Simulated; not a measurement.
# Si_Y in Y2S3 (Pnma), charge 0, part 3 of 3

Wanted: the geometry of Si_Y at charge 0 in Y2S3 (Pnma), and the states that it brings. We take a cell of 60 host atoms with 1 Y taken out and 1 Si put in.

Plane-wave PAW DFT, PBEsol; relaxation and single points of a defect supercell.

So far. Step 3 (Single point on the relaxed structure): Under PBEsol at one point at (¼, ¼, ¼), the highest filled state is spin up, spread over 7 of 60 atoms, and the lowest empty one, 0.64 eV above it, is spin down, spread over 7 of 60 atoms.

### Step 4. A twin run

Level of this step: plane-wave PAW DFT, PBEsol; relaxation of a defect supercell at fixed charge, one choice changed.

The first relaxation is repeated from another random start, with a change in its input.

Contents of q0_M1.try2/input.yaml:

```yaml
crystal:
  lattice:
    - [10.5385497, 0.0, 0.0]
    - [0.0, 11.48603221, 0.0]
    - [0.0, 0.0, 10.2840407]
  atoms:
    - { symbol: "Y", position: [0.48953918, 0.08333333, 0.18703628] }
    - { symbol: "Y", position: [0.98953918, 0.08333333, 0.31296372] }
    - { symbol: "Y", position: [0.51046082, 0.25, 0.81296372] }
    - { symbol: "Y", position: [0.01046082, 0.25, 0.68703628] }
    - { symbol: "Y", position: [0.69310529, 0.25, 0.49738964] }
    - { symbol: "Y", position: [0.19310529, 0.25, 0.00261036] }
    - { symbol: "Y", position: [0.30689471, 0.08333333, 0.50261036] }
    - { symbol: "Y", position: [0.80689471, 0.08333333, 0.99738964] }
    - { symbol: S, position: [0.54541285, 0.08333333, 0.62574732] }
    - { symbol: S, position: [0.04541285, 0.08333333, 0.87425268] }
    - { symbol: S, position: [0.45458715, 0.25, 0.37425268] }
    - { symbol: S, position: [0.95458715, 0.25, 0.12574732] }
    - { symbol: S, position: [0.62006841, 0.25, 0.05565344] }
    - { symbol: S, position: [0.12006841, 0.25, 0.44434656] }
    - { symbol: S, position: [0.37993159, 0.08333333, 0.94434656] }
    - { symbol: S, position: [0.87993159, 0.08333333, 0.55565344] }
    - { symbol: S, position: [0.72838165, 0.08333333, 0.30147189] }
    - { symbol: S, position: [0.22838165, 0.08333333, 0.19852811] }
    - { symbol: S, position: [0.27161835, 0.25, 0.69852811] }
    - { symbol: S, position: [0.77161835, 0.25, 0.80147189] }
    - { symbol: "Y", position: [0.48953918, 0.41666667, 0.18703628] }
    - { symbol: "Y", position: [0.98953918, 0.41666667, 0.31296372] }
    - { symbol: "Y", position: [0.51046082, 0.58333333, 0.81296372] }
    - { symbol: "Y", position: [0.01046082, 0.58333333, 0.68703628] }
    - { symbol: "Y", position: [0.69310529, 0.58333333, 0.49738964] }
    - { symbol: "Y", position: [0.19310529, 0.58333333, 0.00261036] }
    - { symbol: Si, position: [0.30689471, 0.41666667, 0.50261036] }
    - { symbol: "Y", position: [0.80689471, 0.41666667, 0.99738964] }
    - { symbol: S, position: [0.54541285, 0.41666667, 0.62574732] }
    - { symbol: S, position: [0.04541285, 0.41666667, 0.87425268] }
    - { symbol: S, position: [0.45458715, 0.58333333, 0.37425268] }
    - { symbol: S, position: [0.95458715, 0.58333333, 0.12574732] }
    - { symbol: S, position: [0.62006841, 0.58333333, 0.05565344] }
    - { symbol: S, position: [0.12006841, 0.58333333, 0.44434656] }
    - { symbol: S, position: [0.37993159, 0.41666667, 0.94434656] }
    - { symbol: S, position: [0.87993159, 0.41666667, 0.55565344] }
    - { symbol: S, position: [0.72838165, 0.41666667, 0.30147189] }
    - { symbol: S, position: [0.22838165, 0.41666667, 0.19852811] }
    - { symbol: S, position: [0.27161835, 0.58333333, 0.69852811] }
    - { symbol: S, position: [0.77161835, 0.58333333, 0.80147189] }
    - { symbol: "Y", position: [0.48953918, 0.75, 0.18703628] }
    - { symbol: "Y", position: [0.98953918, 0.75, 0.31296372] }
    - { symbol: "Y", position: [0.51046082, 0.91666667, 0.81296372] }
    - { symbol: "Y", position: [0.01046082, 0.91666667, 0.68703628] }
    - { symbol: "Y", position: [0.69310529, 0.91666667, 0.49738964] }
    - { symbol: "Y", position: [0.19310529, 0.91666667, 0.00261036] }
    - { symbol: "Y", position: [0.30689471, 0.75, 0.50261036] }
    - { symbol: "Y", position: [0.80689471, 0.75, 0.99738964] }
    - { symbol: S, position: [0.54541285, 0.75, 0.62574732] }
    - { symbol: S, position: [0.04541285, 0.75, 0.87425268] }
    - { symbol: S, position: [0.45458715, 0.91666667, 0.37425268] }
    - { symbol: S, position: [0.95458715, 0.91666667, 0.12574732] }
    - { symbol: S, position: [0.62006841, 0.91666667, 0.05565344] }
    - { symbol: S, position: [0.12006841, 0.91666667, 0.44434656] }
    - { symbol: S, position: [0.37993159, 0.75, 0.94434656] }
    - { symbol: S, position: [0.87993159, 0.75, 0.55565344] }
    - { symbol: S, position: [0.72838165, 0.75, 0.30147189] }
    - { symbol: S, position: [0.22838165, 0.75, 0.19852811] }
    - { symbol: S, position: [0.27161835, 0.91666667, 0.69852811] }
    - { symbol: S, position: [0.77161835, 0.91666667, 0.80147189] }
  host:
    repeats: [1, 3, 1]
    atoms:
      - { symbol: "Y", position: [0.48953918, 0.25, 0.18703628] }
      - { symbol: "Y", position: [0.98953918, 0.25, 0.31296372] }
      # ... 18 more atoms of the perfect host
basis:
  ecutwfc: 420
  xc_grid: 2
hamiltonian:
  xc: pbesol
kpoints:
  mp_grid: { grid: [1, 1, 1], shift: [0.25, 0.25, 0.25] }
magnetization:
  spin_polarized: true
  initial_magnetization: 1
  spin_locking: { lock_magnetization: hard }
scf:
  occupations: { method: fixed }
  max_iter: 100
output:
  forces: true
  charged_corrections:
    epsilon: [8.76, 8.51, 9.09]
    static_epsilon: [17.61, 17.53, 18.94]
    defect_position: [0.308155, 0.416667, 0.504586]
relax:
  f_tol: 0.02
  max_steps: 40
  random_displacement: { amplitude: 0.08, seed: 4752 }
  constraints:
    - { sites: [0, 1, 5, 7, 8, 9, 11, 12, 14, 15, 16, 17, 19, 25, 27, 29, 31, 32, 34, 35, 36, 39, 40, 41, 42, 43, 44, 45, 47, 48, 49, 50, 51, 52, 53, 54, 55, 56, 57, 58, 59], fix: xyz }
```

The run is started by

```console
$ dft run input.yaml --threads 4 --pin off --max-ram 6594MiB --backend cpu --events-out ev --progress --plain --runs-dir out
```

Numbers of over 12 decimals in the logs are rounded to 6 here.

What it wrote:

```text
[...]
Crystal: 60 atoms, lattice volume = 1244.843 Å³
Basis set: ecut = 420 eV, 24355 PW (Γ), exchange–correlation on 144×160×144 points (8 copies of the dense FFT grid, shifted against one another)
Bands: 297, of which v1, the nominal top of the filled ones, is band 237 counted from 1 (236 counted from 0)
Symmetry: 1 space group operations
k-points: 1
[...]
Starting moments: Σ|m| = 1 μB on 60 of 60 sites
[...]
SCF iter   1: F=—  HF=-119894.938314 eV  |F-HF|=—  |Δ(HF+E_count)|=         —  Δρ=1.68e-2 (↑1.64e-2 ↓1.68e-2)  dr2=4.46e1  dr2_m=4.27e-3  M=1.000 μB ∫|m|=1.002 μB  β_m=0.30  ethr=3.10e-3  ⟨swp⟩=4.0  Hψ=1876  notcnv=0  defer=112
[...]
SCF iter  10: F=-119887.496091 eV  HF=-119887.496091 eV  |F-HF|=2.51e-7  |Δ(HF+E_count)|=   3.45e-7  Δρ=2.20e-6 (↑1.71e-6 ↓2.20e-6)  dr2=4.00e-7  dr2_m=7.52e-9  M=1.000 μB ∫|m|=1.094 μB  ethr=7.69e-10  ⟨swp⟩=4.0  Hψ=1297  notcnv=0
SCF 1 converged in 10 iterations: F = -119887.496091 eV  dr2 = 4.00e-7
[...]
relax step   1: F+E_penalty+E_count = -119887.49609104 eV  Δ(F+E_penalty+E_count) = +0.000e0 eV  max|allowed force component| = 1.004e0 eV/Å  Δτ_max = 0.0000 Å  (10 SCF iters, dr2 threshold 1.00e-5 eV, accepted)
[...]
relax step   2: F+E_penalty+E_count = -119887.94274011 eV  Δ(F+E_penalty+E_count) = -4.466e-1 eV  max|allowed force component| = 9.974e-1 eV/Å  Δτ_max = 0.1948 Å  (6 SCF iters, dr2 threshold 6.30e-5 eV, accepted)
[...]
[... 1 atom left out ...]
  atom  21  Y     -0.00127037     0.00032511    -0.00161219
  [... 5 atoms left out ...]
  atom  27  Si     0.00276408    -0.00671435     0.00349474
  [... 1 atom left out ...]
  atom  29  S      0.00032099     0.00153883     0.00148875
  [... 1 atom left out ...]
  atom  31  S      0.00170738     0.00008788    -0.00204500
  [... 2 atoms left out ...]
  atom  34  S     -0.00542673     0.00112842    -0.00287022
  [... 3 atoms left out ...]
  atom  38  S      0.00021924    -0.00003437    -0.00153614
  atom  39  S     -0.00135698     0.00122007    -0.00104640
  [... 21 atoms left out ...]
  max |Σ_I F_I| component: 3.81e-5 eV/Å
--- Band table (eV) ---
[...]
--- Relaxed structure (11 steps of the walk, 9 accepted, 0 SCFs on fresh bases) ---
  F+E_penalty+E_count = -119889.00383025 eV   max|allowed force component| = 7.907e-3 eV/Å
  atoms:
    - { symbol: Y, position: [0.489539, 0.083333, 0.187036] }
    - { symbol: Y, position: [0.989539, 0.083333, 0.312964] }
    [... 8 atoms left out ...]
    - { symbol: S, position: [0.454492, 0.248520, 0.375023] }
    [... 2 atoms left out ...]
    - { symbol: S, position: [0.118226, 0.244890, 0.445844] }
    [... 4 atoms left out ...]
    - { symbol: S, position: [0.279955, 0.260601, 0.695439] }
    [... 1 atom left out ...]
    - { symbol: Y, position: [0.484054, 0.416597, 0.194758] }
    [... 5 atoms left out ...]
    - { symbol: Si, position: [0.338275, 0.416954, 0.581514] }
    [... 1 atom left out ...]
    - { symbol: S, position: [0.545030, 0.416691, 0.629516] }
    [... 1 atom left out ...]
    - { symbol: S, position: [0.455131, 0.585600, 0.374906] }
    [... 2 atoms left out ...]
    - { symbol: S, position: [0.118476, 0.588007, 0.445846] }
    [... 3 atoms left out ...]
    - { symbol: S, position: [0.223667, 0.416791, 0.189064] }
    - { symbol: S, position: [0.280425, 0.573325, 0.695764] }
    [... 21 atoms left out ...]
[key lines of the parts left out:]
SCF converged after 6 iterations
Magnetization: 1.0000 μB (237.0000 up, 236.0000 down)
Free energy (F): -119889.003830 eV
Fermi energy:    9.036741 (↑ 9.036741, ↓ 8.955828) eV
```

It took 97 s on 4 threads of AMD EPYC 9R45, shared host; peak memory 3.7 GiB; 6.3 min of CPU time.

The run converged with other settings, drawn as a test and not checked for convergence; the results below rest on the first set.

What was changed: neighbours alone relax (within 4.5 A).

Its energy stands 0.114 eV above that of the sound run.

From the caveats of place-levels on the PBEsol run of this state at one point at (¼, ¼, ¼), each cut to its opening words:

- charge 0 (1 μB): its alignment with the host at atomic sites is doubtful: the mean over the far sites moves by +0.0510 eV from their farther parts to their nearer, more than [...]
- charge 0 (1 μB): the far atoms show a dipole or second moment of the defect's charge, for which the correction takes or leaves out 0.085 eV: further moments aren't read, and [...]
- charge 0 (1 μB): its displacements don't fall off away from the defect: farther atoms stand 0.035 Å off the host's places
- charge 0 (1 μB): flagged: stability check not made

### Step 5. Summary of results

```yaml
charge: 0
total_moment: 1.00 μB, locked in the input
energy_gained_in_the_first_finished_relaxation_of_this_state_as_set_up: 2.59 eV, from the randomly displaced start
largest_displacement_from_the_ideal_sites: 0.90 Å
neighbours_of_si27: S 2.21, S 2.21, S 2.23, S 3.14, S 3.15, S 3.38, S 3.38 Å
move_of_si27_off_its_site: 0.90 Å
highest_filled_state_at_the_first_k_point: spin up, spread over 7 of 60 atoms
lowest_empty_state_at_the_first_k_point: 0.64 eV above it, spin down, spread over 7 of 60 atoms
largest_contact_hyperfine_coupling: -1153 MHz (29Si, Si27)
```

In words: At charge 0 the cell relaxes by 2.59 eV from its start (a figure that depends in part on that start) in its first finished relaxation; after the last one (PBEsol) atoms stand up to 0.90 Å from the ideal sites; at the first k-point the highest filled state is spread over 7 of 60 atoms and the lowest empty one lies 0.64 eV above it. place-levels (PBEsol) holds charge 0 at 1 μB, and puts (+1/0) at 0.39 eV above the valence top, with a gap of 0.43 eV. The energy fell by 2.592 eV from the randomly displaced start; against the sites as typed, Si27 ends farthest off, by 0.90 Å, once the mean shift is taken out. Si27 ends 0.90 Å from where it was put, so the defect's name tells the start alone. What this leaves open: one k-point off the zone centre stands for the whole zone; PBEsol makes the gap too small and tends to spread out bound carriers.

[Logs are printed without paths, hosts, clocks, repeated set-up lines and the standing remarks that a program may print on its own settings, such as how far it seeks lower states.]

[Hosts, paths, dates, database ids (printed as entryN), source tags and the programs' standing remarks are cut or masked in the printed files.]

[A defect's name tells the site on which it was built; relaxed atoms can leave that site.]

[For some hosts the program warned that the k-mesh of the response run may be too coarse for force constants and the static dielectric constant; such warnings are not shown here.]
